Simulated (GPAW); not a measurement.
# Bands by layer and vacuum level of trilayer T-PtS2, part 3 of 3

Wanted: the bands by layer, the work function or ionisation potential, and valence spectra of trilayer T-PtS2. Spin–orbit coupling is left out of the bands unless a step names it.

GPAW 26.7.0; DFT, PBEsol, PAW datasets of GPAW, plane waves, scalar-relativistic.

So far, gap on the k-mesh (eV): step 2 (relaxing the atoms) 0.993.

### Step 3. Layer-resolved bands, DOS and potential (continued)

The planar mean, electrostatic potential oscillates, so the rows of the table below give means over windows of 1 Å about each position, cut where the curve ends. Its maxima inside the range that stand out by 2 % of the span (Å: eV): 8.0: -8.83, 9.3: -9.13, 11.1: 4.24, 13.0: -9.03, 14.4: -9.03, 16.2: 4.24, 18.0: -9.13, 19.4: -8.83. Its minima: 7.5: -15.1, 8.6: -16.5, 9.8: -15.4, 12.5: -15.3, 13.7: -16.6, 14.9: -15.3, 17.5: -15.4, 18.8: -16.5, 19.9: -15.1.

From the valence-band maximum. The planar mean, electrostatic potential by z; means over each step:

z (Å), planar mean, electrostatic potential (eV) and a bar from the least value:
```
        0        5.6 ##############################
        1        5.6 ##############################
        2        5.6 ##############################
        3        5.6 ##############################
        4        5.6 ##############################
        5        5.6 ##############################
        6        4.9 #############################
        7       -5.6 ############
        8      -11.6 ##
        9      -12.8 
       10       -9.8 #####
       11        3.2 ##########################
       12       -4.9 #############
       13      -11.7 ##
       14      -12.9 
       15      -10.2 ####
       16        3.1 ##########################
       17       -4.2 ##############
       18      -11.9 ##
       19      -13.0 
       20      -10.4 ####
       21        3.4 ##########################
       22        5.5 ##############################
       23        5.6 ##############################
       24        5.6 ##############################
       25        5.6 ##############################
       26        5.6 ##############################
       27        5.6 ##############################
```

The DOS has structure finer than the step of the table below, so its rows give means over 0.5 eV, whole bins alone (the curve runs from -16.4 to 4.81 eV). Peaks (eV: height): -12.89: 16.7, -6.09: 15.8, -5.39: 9.53, -4.39: 13.4, -2.89: 17.5, -0.99: 9.28, 2.01: 11.4.

Table of DOS by E, zero at the valence-band maximum; means over each step:

| E (eV) | DOS (states/eV/cell) |
| --- | --- |
| -16.0 | 0 |
| -15.5 | 0.0104 |
| -15.0 | 0.829 |
| -14.5 | 1.87 |
| -14.0 | 2.36 |
| -13.5 | 4.27 |
| -13.0 | 11.3 |
| -12.5 | 3.34 |
| -12.0 | 0.0470 |
| -11.5 | 0 |
| -11.0 | 0 |
| -10.5 | 0 |
| -10.0 | 0 |
| -9.5 | 0 |
| -9.0 | 0 |
| -8.5 | 0 |
| -8.0 | 1.2e-4 |
| -7.5 | 0.640 |
| -7.0 | 3.63 |
| -6.5 | 9.68 |
| -6.0 | 11.9 |
| -5.5 | 7.80 |
| -5.0 | 5.63 |
| -4.5 | 11.6 |
| -4.0 | 7.37 |
| -3.5 | 2.55 |
| -3.0 | 12.6 |
| -2.5 | 6.43 |
| -2.0 | 7.75 |
| -1.5 | 8.82 |
| -1.0 | 8.20 |
| -0.5 | 2.26 |
| 0.0 | 1.14 |
| 0.5 | 0.113 |
| 1.0 | 3.67 |
| 1.5 | 7.81 |
| 2.0 | 9.78 |
| 2.5 | 2.60 |
| 3.0 | 0.0328 |
| 3.5 | 0 |
| 4.0 | 0 |
| 4.5 | 0.119 |

Electrostatic potential energy averaged over the atom's compensation charge by atom:

```
atom  electrostatic potential energy averaged over the atom's compensation charge (eV)
  S1                                                                              -186
 Pt2                                                                               -92
  S3                                                                              -186
  S4                                                                              -186
 Pt5                                                                               -92
  S6                                                                              -186
  S7                                                                              -186
 Pt8                                                                               -92
  S9                                                                              -186
```

States with weight above 0.08 nearest the zero at K of the zone, within the window kept, -7.4 to 5.3 eV (levels that the program groups as degenerate share a row):

| E (eV) | weight, total | weight, top | weight, middle |
| --- | --- | --- | --- |
| -3.33 | 1.00 | 0.46 | 0.09 |
| -3.32 | 1.00 | 0.47 | 0.05 |
| -3.05 | 1.00 | 0.47 | 0.06 |
| -2.73 | 1.00 | 0.27 | 0.46 |
| -1.77 | 2.00 | 0.43 | 1.15 |
| -1.56 | 2.00 | 0.92 | 0.16 |
| -1.37 | 2.00 | 0.65 | 0.69 |
| 0.99 | 2.00 | 0.56 | 0.88 |
| 1.48 | 2.00 | 0.93 | 0.14 |
| 1.99 | 2.00 | 0.52 | 0.96 |

States with weight above 0.08 nearest the zero at Γ of the zone, within the window kept, -7.4 to 5.3 eV (levels that the program groups as degenerate share a row):

```csv
E (eV),"weight, total","weight, top","weight, middle"
-2.37,1.00,0.26,0.48
-2.03,1.00,0.24,0.51
-1.52,2.00,1.00,0.00
-1.17,2.00,0.35,1.31
-1.04,2.00,1.00,0.01
-0.97,2.00,0.66,0.68
-0.70,1.00,0.29,0.43
-0.14,1.00,0.25,0.49
2.27,2.00,0.43,1.14
2.51,2.00,0.99,0.02
```

States with weight above 0.08 nearest the zero at M of the zone, within the window kept, -7.4 to 5.3 eV (levels that the program groups as degenerate share a row):

```
E (eV)  weight, total  weight, top  weight, middle
 -2.45           1.00         0.46            0.08
 -2.42           1.00         0.48            0.04
 -1.97           1.00         0.38            0.25
 -1.49           1.00         0.26            0.48
  1.73           1.00         0.24            0.52
  1.92           1.00         0.23            0.54
  2.10           1.00         0.48            0.04
  2.28           1.00         0.49            0.01
  2.28           1.00         0.29            0.43
  2.58           1.00         0.28            0.44
```

The largest force component on a free atom is 0.017 eV/Å, so the atoms are at rest for these settings too.

### Step 4. Results

| Quantity | Value |
| --- | --- |
| ionisation potential | 5.63 eV |
| electron affinity (Kohn–Sham) | 4.87 eV |

What this shows: The valence top of trilayer T-PtS2 lies 5.63 eV below the vacuum and the lowest empty level 4.87 eV. The gap on the path is indirect, from a point between K and Γ to a point between Γ and M. The in-plane lattice is the parent's, not this functional's own, and band edges are sensitive to such strain. Where the k-mesh misses a band edge that the path finds, ionisation potential and affinity are moved to the path's edges (step: bands). Spin–orbit coupling is left out, which matters for the heavy atoms here. The affinity uses the Kohn–Sham gap, which is too small, so the true affinity is lower and the true ionisation potential usually higher.

Run times and hardware (GPAW, PBEsol, PtS2, 9 atoms, cutoff 420 eV), all on 4 MPI ranks of AMD EPYC 9R45 (Zen 5), shared host:

| run | k-mesh | wall time |
| --- | --- | --- |
| relaxation | 6×6×1 | 1.8 min |
| SCF and bands | 12×12×1 | 4.8 min |

[Logs are printed without paths, hosts, clocks, repeated set-up lines and the standing remarks that a program may print on its own settings, such as how far it seeks lower states.]

[Hosts, paths, dates, database ids (printed as entryN), source tags and the programs' standing remarks are cut or masked in the printed files.]

[Maps of the electrostatic potential energy from the unnamed code leave out the sawtooth potential of an applied field or a dipole correction, so their vacuum need not be flat; work functions include it.]
